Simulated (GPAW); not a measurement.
# Optical response of CuO (Tenorite)

Aim: the dielectric function of CuO (Tenorite), and the optical constants that follow from it.

Program: GPAW 26.7.0. Level of theory: DFT, PBE, plane-wave PAW (GPAW data sets), scalar-relativistic, RPA, optical limit. Results are calculated unless marked as measured.

Report form: the programs' logs are mostly left out.

## (1) The structure

Symmetry: Cc, No. 9, monoclinic system. The conventional cell has a = 4.689 Å, b = 3.427 Å, c = 5.132 Å, α = 90.00°, β = 99.65°, γ = 90.00°. Nearest to Cu lie 4 O at 1.91 to 2.02 Å. Nearest to O lie 4 Cu at 1.91 to 2.02 Å. Farther neighbours and most contacts between anions are not listed.

## (2) Ground state

First the ground state: is it a metal or has it a gap?

This step: DFT, PBE, plane-wave PAW (GPAW data sets), scalar-relativistic, ground state (GPAW 26.7.0).

gs.py reads:

```python
from ase import Atoms
from ase.dft.bandgap import bandgap
from gpaw import GPAW, PW, FermiDirac

atoms = Atoms(['Cu', 'Cu', 'O', 'O'],
              cell=[[2.344650000000, -1.713400000000, 0.000000000000],
                    [2.344650000000, 1.713400000000, 0.000000000000],
                    [-0.860554355200, 0.000000000000, 5.059436392700]],
              scaled_positions=[[0.496800000000, 0.003200000000, 0.500000000000],
                                [0.003200000000, 0.496800000000, 0.000000000000],
                                [0.405600000000, 0.571400000000, 0.753700000000],
                                [0.571400000000, 0.405600000000, 0.253700000000]],
              pbc=[True, True, True])
atoms.calc = GPAW(mode=PW(500), xc='PBE', kpts={'size': (8, 8, 5), 'gamma': True},
                  occupations=FermiDirac(0.05), maxiter=150, txt='gs.txt')
print('energy (eV)', atoms.get_potential_energy())
print('Fermi level (eV)', atoms.calc.get_fermi_level())
print('valence electrons', atoms.calc.get_number_of_electrons())
print('gap (eV)', bandgap(atoms.calc, output=None)[0])
print('direct gap (eV)', bandgap(atoms.calc, direct=True, output=None)[0])
atoms.calc.write('gs.gpw')
```

Started as:

```sh
$ OMP_NUM_THREADS=1 python gs.py
```

Elapsed: 2.3 min, on 1 thread of Arm Neoverse N1, shared host; peak memory 0.24 GiB.

This run has no spin polarisation, although Cu can carry a moment.

Read-outs, printed or worked out from the files:

```
energy       : -18.82 eV
Fermi energy : 6.518 eV
electrons    : 34
```

There are states at the Fermi level within the smearing, so the occupations stay smeared and the carriers get a Drude term.

## (3) Bands for the response

The response needs many more empty bands than the density does.

This step: DFT, PBE, plane-wave PAW (GPAW data sets), scalar-relativistic, bands at fixed density (GPAW 26.7.0).

nscf.py reads:

```python
from ase.dft.bandgap import bandgap
from gpaw import GPAW, FermiDirac

calc = GPAW('gs.gpw').fixed_density(kpts={'size': (11, 11, 6), 'gamma': True}, nbands=55, convergence={'bands': 49},
                                    occupations=FermiDirac(0.05), txt='nscf.txt')
print('gap (eV)', bandgap(calc, output=None)[0])
print('direct gap (eV)', bandgap(calc, direct=True, output=None)[0])
print('top band over the Fermi level (eV)', min(calc.get_eigenvalues(kpt=k)[48] for k in range(len(calc.get_ibz_k_points()))) - calc.get_fermi_level())
calc.write('full.gpw', mode='all')
```

Started as:

```sh
$ OMP_NUM_THREADS=1 python nscf.py
```

It took 10 min on 1 thread; peak memory 0.59 GiB.

## (4) Dielectric function, RPA

Transitions between filled and empty bands, summed over the zone, give the optical response, so mesh, band count and broadening shape it.

The induced potential is part of this response.

This step: DFT, PBE, plane-wave PAW (GPAW data sets), scalar-relativistic, RPA, optical limit (GPAW 26.7.0).

df.py reads:

```python
from gpaw.response.df import DielectricFunction

df = DielectricFunction('full.gpw', frequencies={'type': 'nonlinear', 'domega0': 0.03, 'omega2': 8},
                        ecut=50,
                        eta=0.15,
                        nbands=49,
                        rate=0.05,
                        txt='df.txt')
for direction in ['x', 'y', 'z']:
    df.get_dielectric_function(xc='RPA', direction=direction, filename=f'df_{direction}.csv')
```

Started as:

```sh
$ OMP_NUM_THREADS=1 python df.py
```

It took 88 s on 1 thread; peak memory 0.28 GiB.

Some rows of df_x.csv (energy; Re and Im without local fields; Re and Im with them):

```text
0.000000, 6854.495596, -0.000000, 6853.744392, -0.000000
0.429336, -71.996713, 78.624179, -72.219843, 78.137770
0.878195, -29.608573, 20.068426, -29.679956, 19.915450
1.347938, -10.138158, 6.213771, -10.256977, 6.152211
1.840057, -3.266236, 6.453291, -3.388570, 6.370802
2.356191, -2.953502, 4.506747, -3.057372, 4.493484
2.898142, -1.297658, 2.631576, -1.457142, 2.631178
3.467895, 0.904801, 1.238403, 0.709010, 1.219397
4.067647, 2.779306, 1.520555, 2.560724, 1.473631
4.699832, 3.786825, 2.701534, 3.489214, 2.578592
5.367152, 3.282691, 3.813938, 3.063391, 3.588843
6.072622, 1.883074, 4.192922, 1.761480, 3.910172
6.819608, 0.821998, 4.332656, 1.083927, 4.201662
7.611886, 0.529427, 2.840482, 0.522453, 2.887697
8.453705, 0.631480, 2.260887, 0.509452, 2.296163
9.349861, 0.846136, 1.874514, 0.651155, 1.792712
10.305790, 1.511979, 1.840908, 1.290499, 1.719887
11.327680, 1.500681, 2.418571, 1.374732, 2.118704
12.422601, 1.237863, 2.167331, 1.176468, 1.917827
13.598673, 1.053749, 2.156196, 1.047248, 1.946856
```

Sum at mesh points, not converged in k. Table of Im ε by photon energy; read off at these points:

```
photon energy (eV)  E ∥ x  E ∥ y  E ∥ z
              0.50   64.4   18.4   41.9
              1.00   14.3   8.17   9.77
              1.50   6.07   4.22   8.33
              1.84   6.37   5.82   12.4
              2.00   6.57   5.86   11.9
              2.50   3.79   4.17   7.30
              3.00   2.20   2.83   4.71
              3.50   1.20   1.27   2.32
              4.00   1.39   1.66   2.24
              4.50   2.20   3.53   3.64
              5.00   3.31   4.37   3.27
              5.50   3.82   4.40   2.99
              5.87   4.33   4.88   2.95
              6.00   4.10   4.85   2.90
              6.50   3.98   4.95   3.24
              6.66   4.27   5.01   3.57
              6.71   4.31   4.95   3.66
              7.00   3.93   3.78   3.52
              7.50   2.94   2.86   2.74
              8.00   2.60   2.66   2.43
              8.50   2.26   2.02   1.55
              9.00   1.97   1.55   1.33
              9.50   1.64   1.80   1.32
             10.00   1.54   2.05   1.66
             10.50   1.71   2.31   2.48
             11.00   1.93   2.60   2.87
             11.50   2.16   2.46   2.78
             12.00   1.95   2.15   2.48
             12.50   1.97   1.82   1.96
             13.00   2.06   1.81   1.69
             13.50   1.91   1.50   1.46
```

Values under 1 per cm are given as 1; sum at mesh points, not converged in k. Absorption coefficient against photon energy:

```csv
photon energy (eV),E ∥ x (1/cm),E ∥ y (1/cm),E ∥ z (1/cm)
0.492,4.4e5,1.9e5,4.5e5
1.010,5.1e5,2.4e5,4.2e5
1.486,4.2e5,1.5e5,3.0e5
1.985,4.6e5,2.8e5,5.3e5
2.508,4.7e5,3.0e5,6.1e5
3.018,4.1e5,2.7e5,5.9e5
3.510,2.0e5,1.3e5,4.6e5
3.980,1.7e5,1.4e5,3.0e5
4.516,2.7e5,3.5e5,5.0e5
4.981,4.2e5,5.1e5,5.5e5
5.515,5.5e5,5.8e5,5.5e5
6.021,7.0e5,7.5e5,5.7e5
6.494,7.4e5,8.8e5,6.5e5
6.985,9.1e5,9.6e5,8.6e5
7.496,8.6e5,8.3e5,8.2e5
8.026,8.3e5,8.6e5,8.5e5
8.516,8.1e5,7.6e5,6.7e5
9.023,7.7e5,5.9e5,5.2e5
9.483,7.1e5,6.3e5,4.7e5
10.026,6.2e5,7.3e5,5.6e5
10.519,6.9e5,8.4e5,8.2e5
11.029,7.9e5,1.0e6,1.1e6
11.479,9.2e5,1.1e6,1.1e6
12.023,9.4e5,1.1e6,1.3e6
12.504,9.5e5,1.0e6,1.2e6
13.000,1.1e6,1.1e6,1.1e6
13.512,1.0e6,9.7e5,9.9e5
```

Sum at mesh points, not converged in k. Table of loss function −Im 1/ε at q → 0 by energy loss; read off at these points:

```csv
energy loss (eV),E ∥ x,E ∥ y,E ∥ z
0.500,0.00806,0.0466,0.00587
0.750,0.0126,0.0700,0.0122
1.000,0.0190,0.111,0.0283
1.250,0.0307,0.216,0.0824
1.500,0.0783,0.149,0.120
1.750,0.112,0.125,0.0826
2.000,0.122,0.143,0.0820
2.250,0.135,0.181,0.0901
2.500,0.183,0.203,0.113
2.750,0.248,0.234,0.139
3.000,0.354,0.257,0.173
3.250,0.675,0.262,0.211
3.343,0.734,0.219,0.244
3.500,0.563,0.139,0.365
3.750,0.298,0.0748,0.508
4.000,0.179,0.0647,0.289
4.250,0.149,0.0799,0.220
4.500,0.147,0.0915,0.233
4.750,0.138,0.111,0.250
5.000,0.154,0.137,0.277
5.250,0.164,0.142,0.290
5.500,0.168,0.143,0.284
5.750,0.171,0.150,0.275
6.000,0.203,0.166,0.274
6.250,0.214,0.175,0.263
6.500,0.205,0.183,0.242
6.750,0.214,0.204,0.241
7.000,0.246,0.265,0.275
7.250,0.280,0.307,0.320
7.500,0.333,0.338,0.357
7.750,0.345,0.326,0.379
8.000,0.367,0.368,0.406
8.250,0.387,0.417,0.503
8.500,0.419,0.465,0.612
8.578,0.424,0.474,0.626
8.750,0.438,0.494,0.580
8.831,0.452,0.502,0.538
9.000,0.459,0.469,0.484
9.250,0.475,0.366,0.407
9.500,0.508,0.335,0.311
9.750,0.467,0.316,0.279
10.000,0.402,0.312,0.242
10.250,0.371,0.308,0.230
10.500,0.364,0.301,0.234
10.750,0.341,0.306,0.248
11.000,0.343,0.322,0.300
11.250,0.331,0.348,0.322
11.500,0.350,0.371,0.314
11.750,0.373,0.402,0.332
12.000,0.417,0.440,0.401
12.250,0.402,0.477,0.453
12.500,0.374,0.509,0.506
12.750,0.380,0.503,0.559
13.000,0.393,0.499,0.554
13.250,0.412,0.545,0.569
13.425,0.423,0.583,0.622
13.500,0.418,0.572,0.617
13.750,0.383,0.520,0.585
```

Sum at mesh points, not converged in k. Table of reflectivity at normal incidence by photon energy; read off at these points:

```
photon energy (eV)  E ∥ x (%)  E ∥ y (%)  E ∥ z (%)
             0.500       84.9       61.6       89.6
             0.750       83.5       53.1       86.1
             1.000       81.9       46.9       78.6
             1.250       79.1       27.6       60.5
             1.500       63.3       20.9       38.5
             1.750       52.8       25.8       43.9
             2.000       49.0       27.2       48.3
             2.250       50.4       24.0       51.1
             2.500       46.6       21.8       49.6
             2.750       40.3       18.7       46.9
             3.000       36.6       15.2       43.6
             3.250       21.0       9.93       42.5
             3.500       7.00       8.46       33.6
             3.750       5.60       11.4       15.0
             4.000       7.99       15.5       11.9
             4.250       10.9       18.2       17.0
             4.500       12.9       20.5       19.8
             4.750       15.5       22.4       20.9
             5.000       17.4       21.5       19.4
             5.250       17.7       20.7       17.3
             5.500       19.3       21.6       17.1
             5.750       20.4       23.0       16.4
             6.000       21.4       23.7       16.1
             6.250       19.2       23.6       16.4
             6.500       20.8       25.5       17.5
             6.750       23.4       28.0       20.7
             6.820       23.7       28.1       21.5
             7.000       23.8       26.2       22.4
             7.041       23.7       25.5       22.4
             7.250       23.5       22.6       21.4
             7.500       20.6       19.6       19.7
             7.750       19.6       19.7       19.2
             8.000       18.0       19.4       19.2
             8.250       17.9       18.2       18.6
             8.500       16.4       15.0       13.4
             8.750       15.5       12.5       8.58
             9.000       13.8       8.98       7.15
             9.250       13.0       8.36       5.78
             9.500       10.8       9.40       6.25
             9.750       8.66       10.1       7.13
            10.000       8.08       10.9       8.55
            10.250       8.99       11.8       10.7
            10.500       9.01       12.5       13.0
            10.750       9.59       13.8       16.1
            11.000       10.4       15.3       16.8
            11.250       11.0       15.5       16.0
            11.500       12.2       16.1       16.7
            11.750       12.9       16.4       20.0
            12.000       11.9       15.8       20.0
            12.250       10.6       15.1       18.6
            12.500       11.1       13.7       17.6
            12.750       12.2       12.6       15.4
            13.000       12.3       13.0       13.5
            13.250       12.6       13.3       14.0
            13.500       11.5       10.7       11.7
            13.750       12.5       10.4       11.0
```

Sum at mesh points, not converged in k. The Im ε, E ∥ x by photon energy; read off at these points:

| photon energy (eV) | without local fields | with local fields |
| --- | --- | --- |
| 0.50 | 64.8 | 64.4 |
| 1.00 | 14.4 | 14.3 |
| 1.50 | 6.14 | 6.07 |
| 2.00 | 6.64 | 6.57 |
| 2.50 | 3.80 | 3.79 |
| 3.00 | 2.21 | 2.20 |
| 3.50 | 1.23 | 1.20 |
| 4.00 | 1.43 | 1.39 |
| 4.50 | 2.26 | 2.20 |
| 5.00 | 3.51 | 3.31 |
| 5.50 | 4.06 | 3.82 |
| 5.87 | 4.63 | 4.33 |
| 6.00 | 4.38 | 4.10 |
| 6.50 | 4.40 | 3.98 |
| 6.66 | 4.59 | 4.27 |
| 7.00 | 3.95 | 3.93 |
| 7.50 | 2.88 | 2.94 |
| 8.00 | 2.56 | 2.60 |
| 8.50 | 2.23 | 2.26 |
| 9.00 | 1.99 | 1.97 |
| 9.50 | 1.72 | 1.64 |
| 10.00 | 1.63 | 1.54 |
| 10.50 | 1.86 | 1.71 |
| 11.00 | 2.21 | 1.93 |
| 11.50 | 2.46 | 2.16 |
| 11.63 | 2.48 | 2.17 |
| 12.00 | 2.17 | 1.95 |
| 12.50 | 2.23 | 1.97 |
| 13.00 | 2.30 | 2.06 |
| 13.50 | 2.10 | 1.91 |

At chosen wavelengths:

```
wavelength (nm)   n x    k x  R (%) x  1/α x   n y    k y  R (%) y  1/α y
           1550  2.00  6.205     83.2  20 nm  2.18  2.819     51.7  44 nm
           1064  1.06  4.227     80.8  20 nm  1.53  1.745     35.2  49 nm
            633  1.44  2.293     48.6  22 nm  2.16  1.366     27.1  37 nm
            405  0.78  1.254     34.1  26 nm  1.56  0.850     14.2  38 nm
            308  1.63  0.437      8.3  56 nm  2.24  0.393     15.9  62 nm
            248  1.99  0.834     17.4  24 nm  2.15  1.018     21.5  19 nm
            193  1.78  1.101     20.4  14 nm  1.88  1.319     25.1  12 nm
```

In reflection the computed colour is faintly yellow-green: x = 0.324, y = 0.348, luminous reflectivity 41 %.

## (5) What came out

In words: At this level (PBE, RPA) CuO is a metal. The mesh is too coarse to trust the carriers' weight, the reflectivity or the colour to better than tens of per cent. In reflection the computed colour is faintly yellow-green: x = 0.324, y = 0.348, luminous reflectivity 41 %. The carriers' damping of 0.05 eV is typed, not computed; it shapes the response at the lowest energies. The run has no spin polarisation; magnetic order or correlation, untested here, could change the spectrum. In this version of GPAW the matrix elements of the optical limit are incomplete, which can lower ε − 1 by up to a tenth where first-row anions or d states rule, and shift it by more in d metals. GPAW's carrier term has the form −ωp²/(ω + i·rate)², which damps like twice the rate and fails at low energy, so the curves leave the lowest energies out. The sum runs over mesh points 0.21 Å⁻¹ apart with no interpolation, so peaks are partly noise of the mesh, and the Drude plasma energy, a sum over the Fermi surface, isn't converged.

[Machine, clock and banner lines and Python warnings are left out of the logs.]

[Logs are printed without paths, hosts, clocks, repeated set-up lines and the standing remarks that a program may print on its own settings, such as how far it seeks lower states.]

[Hosts, paths, dates, database ids (printed as entryN), source tags and the programs' standing remarks are cut or masked in the printed files.]
